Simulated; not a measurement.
**Angle-resolved view of monolayer T-CdI2, strain -4 %**

Aim: the bands that angle-resolved photoemission would see on monolayer T-CdI2, strain -4 %, and the vacuum level. Spin–orbit coupling is left out of the bands unless a step names it.

Program: an electronic-structure code. Level of theory: DFT, PBEsol, plane-wave PAW, scalar-relativistic; PAW set soft_1. Results are calculated unless marked as measured.

## Step 1: Starting point

The cell holds 3 atoms: 2 I and 1 Cd. Cell: a = 4.074 Å, b = 4.074 Å, c = 18.419 Å, α = 90.0°, β = 90.0°, γ = 120.0°. It derives from CdI2. How the cell was made: sheets cut from a layered crystal; 1 sheet; biaxial strain (%): -4. Regions: L1, 1 atom (1 I); L2, 1 atom (1 Cd); L3, 1 atom (1 I). Vacuum lies along c.

## Step 2: Relaxation

Levels and vacuum steps follow bond lengths, so the atoms are relaxed first. A dispersion term is on.

Input file input.yaml:

```yaml
crystal:
  lattice:
    - [4.07424, 0.0, 0.0]
    - [-2.03712, 3.5283953414, 0.0]
    - [0.0, 0.0, 18.4185256]
  atoms:
    - { symbol: I, position: [0.333333333, 0.666666667, 0.592801283] }
    - { symbol: Cd, position: [0.0, 0.0, 0.5] }
    - { symbol: I, position: [0.666666667, 0.333333333, 0.407198717] }
kpoints:
  mp_grid: { grid: [6, 6, 1] }
scf:
  occupations: { method: fermi_dirac, width: 0.02 }
  n_extra_bands: 8
hamiltonian:
  xc: pbesol
  pseudopotentials: { kind: paw, paw: { folder: soft_1 }, xc_functional: pbe }
  dispersion: d3bj
output:
  forces: true
  write_potential: true
  volumetric_format: []
relax:
  f_tol: 0.03
  max_steps: 45
```

The run is started by

```bash
> dft run input.yaml --threads 4 --pin off --max-ram 11264MiB --backend cpu --events-out ev --progress --plain --runs-dir out
```

Numbers of over 12 decimals in the logs are rounded to 6 here.

The log of the run:

```text
scf.n_extra_bands = 8 over 27 filled bands (N_el = 54.0): the run solves 35 bands
Engine: dft, aarch64-unknown-linux-gnu
Pseudopotentials: kind: paw
Pseudopotential: I, paw, valence charge 17, recommended cutoff 420 eV (normal), soft_1/I.paw
Pseudopotential: Cd, paw, valence charge 20, recommended cutoff 420 eV (normal), soft_1/Cd.paw
Functional definition: PBEsol
  exchange = pbesol_x
  correlation = pbesol_c
Crystal: 3 atoms, lattice volume = 264.776 Å³
Basis set: ecut = 420 eV, 5161 PW (Γ), exchange–correlation on 60×60×250 points (8 copies of the dense FFT grid, shifted against one another)
Bands: 35, of which v1, the nominal top of the filled ones, is band 27 counted from 1 (26 counted from 0)
Symmetry: 12 space group operations
Space group: P-3m1 (ITA 164), of the structure as read, at distance tolerance 6.4e-5 Å
k-points: 7 of 36
Non-local potential: I, projectors of the file, l = 0: 2, l = 1: 2, l = 2: 2, l = 3: 1
Non-local potential: Cd, projectors of the file, l = 0: 3, l = 1: 2, l = 2: 2, l = 3: 1
PAW form: soft (Blöchl's): semilocal exchange-correlation on the pseudo side does not see the compensation charge
PAW frozen core: I, regenerated for the run's functional, and the local potential with it (the file was generated under x = pbe(κ = 0.804, μ = 0.219515), c = pbe(β = 0.066725))
PAW frozen core: Cd, regenerated for the run's functional, and the local potential with it (the file was generated under x = pbe(κ = 0.804, μ = 0.219515), c = pbe(β = 0.066725))
PAW one-centre angular grid: I, 590 points (default); XC on 64 Gauss nodes
PAW one-centre angular grid: Cd, 590 points (default); XC on 64 Gauss nodes
Initial density: superposition of atomic densities (neutral atoms: chi_scale 0, normalization atom)
Initial wavefunctions: pseudopotential atomic-orbital guess
Functional: x = pbesol(κ = 0.804, μ = 0.123457), c = pbesol(β = 0.046)
iter 1 solved again at ethr=1.87e-3 eV; its pass at ethr=3.10e-3 eV (dr2=1.01e0 eV) is discarded
SCF iter   1: F=—  HF=-23051.471476 eV  |F-HF|=—  |Δ(HF+E_count)|=         —  Δρ=1.23e-2  dr2=9.60e-1  ethr=1.87e-3  ⟨swp⟩=1.4  Hψ=1639  notcnv=0
preconditioner: auto → Resta (q_TF=auto, 2.093 Å⁻¹)  ε∞=2.0  [insulator: Δε(μ)=2.739 eV  Ē_g=11.636 eV  σ=0.020 eV  W_gap=1.00  n_scr=54 (ndim 8)  ℏωp=11.6 eV  f_vac=0.626  D(μ)=0.00/eV (n_scr^D=0)  ε∞_Penn≈2.0  vacuum switching on, ρ_ref=9.8e-3 e/Å³]
SCF iter   2: F=—  HF=-23051.197020 eV  |F-HF|=—  |Δ(HF+E_count)|=   2.74e-1  Δρ=6.19e-3  dr2=8.71e-2  ethr=1.78e-3  ⟨swp⟩=4.0  Hψ=448  notcnv=0
SCF iter   3: F=—  HF=-23051.171637 eV  |F-HF|=—  |Δ(HF+E_count)|=   2.54e-2  Δρ=2.52e-3  dr2=1.55e-2  ethr=1.61e-4  ⟨swp⟩=2.9  Hψ=430  notcnv=0  defer=18
SCF iter   4: F=—  HF=-23051.168356 eV  |F-HF|=—  |Δ(HF+E_count)|=   3.28e-3  Δρ=4.88e-4  dr2=4.23e-4  ethr=2.87e-5  ⟨swp⟩=3.0  Hψ=363  notcnv=0  defer=18
SCF iter   5: F=—  HF=-23051.168484 eV  |F-HF|=—  |Δ(HF+E_count)|=   1.29e-4  Δρ=1.51e-4  dr2=4.54e-5  ethr=7.83e-7  ⟨swp⟩=2.0  Hψ=321  notcnv=0  defer=18
SCF iter   6: F=-23051.168482 eV  HF=-23051.168484 eV  |F-HF|=1.51e-6  |Δ(HF+E_count)|=   6.90e-7  Δρ=3.85e-5  dr2=3.47e-6  ethr=4.17e-8  ⟨swp⟩=12.0  Hψ=2150  notcnv=0
SCF 1 converged in 6 iterations: F = -23051.168482 eV  dr2 = 3.47e-6
  greatest PAW one-centre occupation: 1.000 electrons in one spin orbital (limit 2), on the Cd atom at site 1 (counted from 0), in its partial waves of l = 0
relax step   1: F+E_penalty+E_count = -23051.16848202 eV  Δ(F+E_penalty+E_count) = +0.000e0 eV  max|allowed force component| = 2.953e-1 eV/Å  Δτ_max = 0.0000 Å  (6 SCF iters, dr2 threshold 2.25e-5 eV, accepted)
Initial density: handed on by an earlier stage of this run
Initial wavefunctions: those handed on with the density
iter 1 solved again at ethr=3.41e-5 eV; its pass at ethr=3.10e-3 eV (dr2=1.84e-2 eV) is discarded
SCF iter   1: F=—  HF=-23051.173509 eV  |F-HF|=—  |Δ(HF+E_count)|=         —  Δρ=1.65e-3  dr2=9.41e-3  ethr=3.41e-5  ⟨swp⟩=2.9  Hψ=1097  notcnv=0  defer=18
preconditioner: auto → Resta (q_TF=auto, 2.093 Å⁻¹)  ε∞=2.0  [insulator: Δε(μ)=2.163 eV  Ē_g=11.851 eV  σ=0.020 eV  W_gap=1.00  n_scr=54 (ndim 8)  ℏωp=11.6 eV  f_vac=0.619  D(μ)=0.00/eV (n_scr^D=0)  ε∞_Penn≈2.0  vacuum switching on, ρ_ref=1.0e-2 e/Å³]
SCF iter   2: F=—  HF=-23051.171489 eV  |F-HF|=—  |Δ(HF+E_count)|=   2.02e-3  Δρ=7.80e-4  dr2=1.39e-3  ethr=1.74e-5  ⟨swp⟩=3.0  Hψ=316  notcnv=0  defer=18
SCF iter   3: F=—  HF=-23051.171215 eV  |F-HF|=—  |Δ(HF+E_count)|=   2.74e-4  Δρ=3.28e-4  dr2=2.70e-4  ethr=2.57e-6  ⟨swp⟩=2.0  Hψ=274  notcnv=0  defer=18
SCF iter   4: F=—  HF=-23051.171192 eV  |F-HF|=—  |Δ(HF+E_count)|=   2.29e-5  Δρ=6.07e-5  dr2=9.23e-6  ethr=4.99e-7  ⟨swp⟩=2.0  Hψ=318  notcnv=0  defer=18
SCF iter   5: F=-23051.171193 eV  HF=-23051.171194 eV  |F-HF|=1.30e-6  |Δ(HF+E_count)|=   2.62e-6  Δρ=2.92e-5  dr2=1.89e-6  ethr=1.01e-8  ⟨swp⟩=11.6  Hψ=2008  notcnv=0
SCF 2 converged in 5 iterations: F = -23051.171193 eV  dr2 = 1.89e-6
relax step   2: F+E_penalty+E_count = -23051.17119314 eV  Δ(F+E_penalty+E_count) = -2.711e-3 eV  max|allowed force component| = 2.503e-1 eV/Å  Δτ_max = 0.0960 Å  (5 SCF iters, dr2 threshold 5.45e-6 eV, accepted)
SCF iter   1: F=—  HF=-23051.183586 eV  |F-HF|=—  |Δ(HF+E_count)|=         —  Δρ=8.60e-4  dr2=2.62e-3  ethr=4.25e-5  ⟨swp⟩=7.1  Hψ=756  notcnv=0  defer=17
preconditioner: auto → Resta (q_TF=auto, 2.093 Å⁻¹)  ε∞=2.0  [insulator: Δε(μ)=2.237 eV  Ē_g=11.938 eV  σ=0.020 eV  W_gap=1.00  n_scr=54 (ndim 8)  ℏωp=11.6 eV  f_vac=0.625  D(μ)=0.00/eV (n_scr^D=0)  ε∞_Penn≈2.0  vacuum switching on, ρ_ref=1.0e-2 e/Å³]
SCF iter   2: F=—  HF=-23051.183008 eV  |F-HF|=—  |Δ(HF+E_count)|=   5.78e-4  Δρ=3.79e-4  dr2=3.20e-4  ethr=4.86e-6  ⟨swp⟩=2.3  Hψ=369  notcnv=0  defer=19
SCF iter   3: F=—  HF=-23051.182951 eV  |F-HF|=—  |Δ(HF+E_count)|=   5.71e-5  Δρ=1.69e-4  dr2=6.31e-5  ethr=5.92e-7  ⟨swp⟩=2.1  Hψ=275  notcnv=0  defer=19
SCF iter   4: F=-23051.182943 eV  HF=-23051.182944 eV  |F-HF|=4.70e-7  |Δ(HF+E_count)|=   6.97e-6  Δρ=3.05e-5  dr2=2.50e-6  ethr=7.25e-9  ⟨swp⟩=10.0  Hψ=1831  notcnv=0
SCF 3 converged in 4 iterations: F = -23051.182943 eV  dr2 = 2.50e-6
relax step   3: F+E_penalty+E_count = -23051.18294322 eV  Δ(F+E_penalty+E_count) = -1.175e-2 eV  max|allowed force component| = 6.843e-3 eV/Å  Δτ_max = 0.0474 Å  (4 SCF iters, dr2 threshold 3.92e-6 eV, accepted)
iter 1 solved again at ethr=4.62e-9 eV; its pass at ethr=3.10e-3 eV (dr2=2.50e-6 eV) is discarded
SCF iter   1: F=—  HF=-23051.182957 eV  |F-HF|=—  |Δ(HF+E_count)|=         —  Δρ=3.05e-5  dr2=2.50e-6  ethr=4.62e-9  ⟨swp⟩=1.1  Hψ=664  notcnv=0  defer=17
preconditioner: auto → Resta (q_TF=auto, 2.093 Å⁻¹)  ε∞=2.0  [insulator: Δε(μ)=2.251 eV  Ē_g=11.933 eV  σ=0.020 eV  W_gap=1.00  n_scr=54 (ndim 8)  ℏωp=11.6 eV  f_vac=0.625  D(μ)=0.00/eV (n_scr^D=0)  ε∞_Penn≈2.0  vacuum switching on, ρ_ref=1.0e-2 e/Å³]
SCF iter   2: F=—  HF=-23051.182944 eV  |F-HF|=—  |Δ(HF+E_count)|=   1.29e-5  Δρ=1.37e-5  dr2=5.39e-7  ethr=4.62e-9  ⟨swp⟩=2.0  Hψ=305  notcnv=0  defer=17
SCF iter   3: F=—  HF=-23051.182944 eV  |F-HF|=—  |Δ(HF+E_count)|=   2.03e-7  Δρ=6.75e-6  dr2=1.49e-7  ethr=9.98e-10  ⟨swp⟩=2.0  Hψ=245  notcnv=0  defer=17
SCF iter   4: F=-23051.182944 eV  HF=-23051.182944 eV  |F-HF|=4.80e-9  |Δ(HF+E_count)|=   1.01e-7  Δρ=1.64e-6  dr2=8.50e-9  ethr=1.85e-10  ⟨swp⟩=10.0  Hψ=1441  notcnv=0
SCF 4 converged in 4 iterations: F = -23051.182944 eV  dr2 = 8.50e-9
relax step   4: F+E_penalty+E_count = -23051.18294405 eV  Δ(F+E_penalty+E_count) = -8.288e-7 eV  max|allowed force component| = 6.672e-3 eV/Å  Δτ_max = 0.0000 Å  (4 SCF iters, accepted)
NSCF: frozen V_eff on 7 k-points
the band table was solved once a step of the walk had ended and its energy, with any forces and stress, was formed, with the checks that follow a solve (1497 applications of the Hamiltonian). They found nothing against the state; the energy, forces and stress were not computed again (output.eigenvalues in the input reference)
SCF converged after 4 iterations
Free energy (F): -23051.182944 eV
Harris-Foulkes:  -23051.182944 eV  (|F-HF|=4.80e-9)
Internal energy: -23051.182944 eV  (E = F + TS)
E sigma→0 (E₀):  -23051.182944 eV
Fermi energy:    0.152932 eV
--- Per-component energies (eV) ---
  E_band       = -1657.195203
  E_kinetic    = 760.455497
  E_local      = -36814.905019  (includes V_loc(G=0)·N_el)
  E_nonlocal   = 359.410093
  E_hartree    = 17835.316385
  E_xc         = -369.967952
  E_vxc        = -417.544772  (∫ρ·V_xc dr)
  E_paw        = -13437.789068  (= ΣΔE_a)
  E_vpaw       = -1215.238390  (= ΣTr[D̂ρ^β])
  E_aug_tail   = -0.004668  (compensation charges beyond the density's cutoff)
  E_ewald      = 8615.809371
  E_disp       = -0.673815  (pairwise vdW)
  E_core_change = 1.166233  (= ΣΔE_core)
  E_smearing   = -0.000000  (= −TS)
  E_closure    = 0.000000  (closes the sum)
  Σ components = -23051.182944   (vs F -23051.182944, Δ=0.00e0)
--- Forces (eV/Å), atoms counted from 1 ---
  atom   1  I     -0.00000000     0.00000000     0.00667173
  atom   2  Cd     0.00000000     0.00000000     0.00000000
  atom   3  I     -0.00000000    -0.00000000    -0.00667173
  max |Σ_I F_I| component: 3.70e-17 eV/Å
--- Band table (eV; the first three rows and the last of 7) ---
  k-point 0: bands = [... 23 lower, -1.3135, -1.3135, -0.9688, -0.9688, 1.9985, 3.4800, 4.7121, 4.7485, ... 4 higher]
  k-point 1: bands = [... 23 lower, -2.2079, -1.8737, -1.6718, -1.0476, 2.5351, 4.0702, 4.7943, 4.9417, ... 4 higher]
  k-point 2: bands = [... 23 lower, -2.9410, -2.2402, -1.8459, -1.2407, 1.8094, 3.9632, 4.8782, 5.5979, ... 4 higher]
  k-point 6: bands = [... 23 lower, -3.7381, -3.5443, -1.9316, -1.9316, 1.9248, 4.7043, 4.7043, 6.3959, ... 4 higher]
--- Relaxed structure (4 steps of the walk, 4 accepted, 0 SCFs on fresh bases) ---
  F+E_penalty+E_count = -23051.18294405 eV   max|allowed force component| = 6.672e-3 eV/Å
  atoms:
    - { symbol: I, position: [0.333333, 0.666667, 0.595438] }
    - { symbol: Cd, position: [0.0, 0.0, 0.500000] }
    - { symbol: I, position: [0.666667, 0.333333, 0.404562] }
```

Elapsed: 4.1 s, on 4 threads of Arm Neoverse V1, shared host; peak memory 0.55 GiB.

Relaxation path:

```csv
step,energy less that of the first step (eV),largest force component (eV/Å)
1,0.0000,0.2953
2,-0.0027,0.2503
3,-0.0145,0.0068
4,-0.0145,0.0067
```

The run keeps the 12 symmetry operations that it works with, so distortions that break them were not tested.

The atoms that moved most (Å):

```csv
atom,dx,dy,dz,length
I3,0.000,0.000,-0.049,0.049
I1,0.000,0.000,0.049,0.049
```

Final coordinates:

```cif
data_structure
_symmetry_space_group_name_H-M 'P 1'
_symmetry_Int_Tables_number 1
_cell_length_a 4.0742
_cell_length_b 4.0742
_cell_length_c 18.4185
_cell_angle_alpha 90.000
_cell_angle_beta 90.000
_cell_angle_gamma 120.000
_cell_volume 264.78
loop_
_atom_site_label
_atom_site_type_symbol
_atom_site_fract_x
_atom_site_fract_y
_atom_site_fract_z
_atom_site_occupancy
I1 I 0.33333 0.66667 0.59544 1
Cd2 Cd 0.00000 0.00000 0.50000 1
I3 I 0.66667 0.33333 0.40456 1
```

This step gave:

- free energy: -23051.1829 eV
- Fermi energy: 0.1529 eV
- symmetry operations: 12
- gap on the k-mesh: 2.251 eV
- ionisation potential, upper face: 5.973 eV
- upper vacuum level less the lowest empty level (Kohn–Sham affinity): 3.723 eV
- ionisation potential, lower face: 5.973 eV

The relaxation ends 4.8 meV an atom lower, with a largest force component of 0.0067 eV/Å.

[end of part 1 of 3]

[Logs are printed without paths, hosts, clocks, repeated set-up lines and the standing remarks that a program may print on its own settings, such as how far it seeks lower states.]

[Hosts, paths, dates, database ids (printed as entryN), source tags and the programs' standing remarks are cut or masked in the printed files.]

[Maps of the electrostatic potential energy from the program leave out the sawtooth potential of an applied field or a dipole correction, so their vacuum need not be flat; work functions include it.]
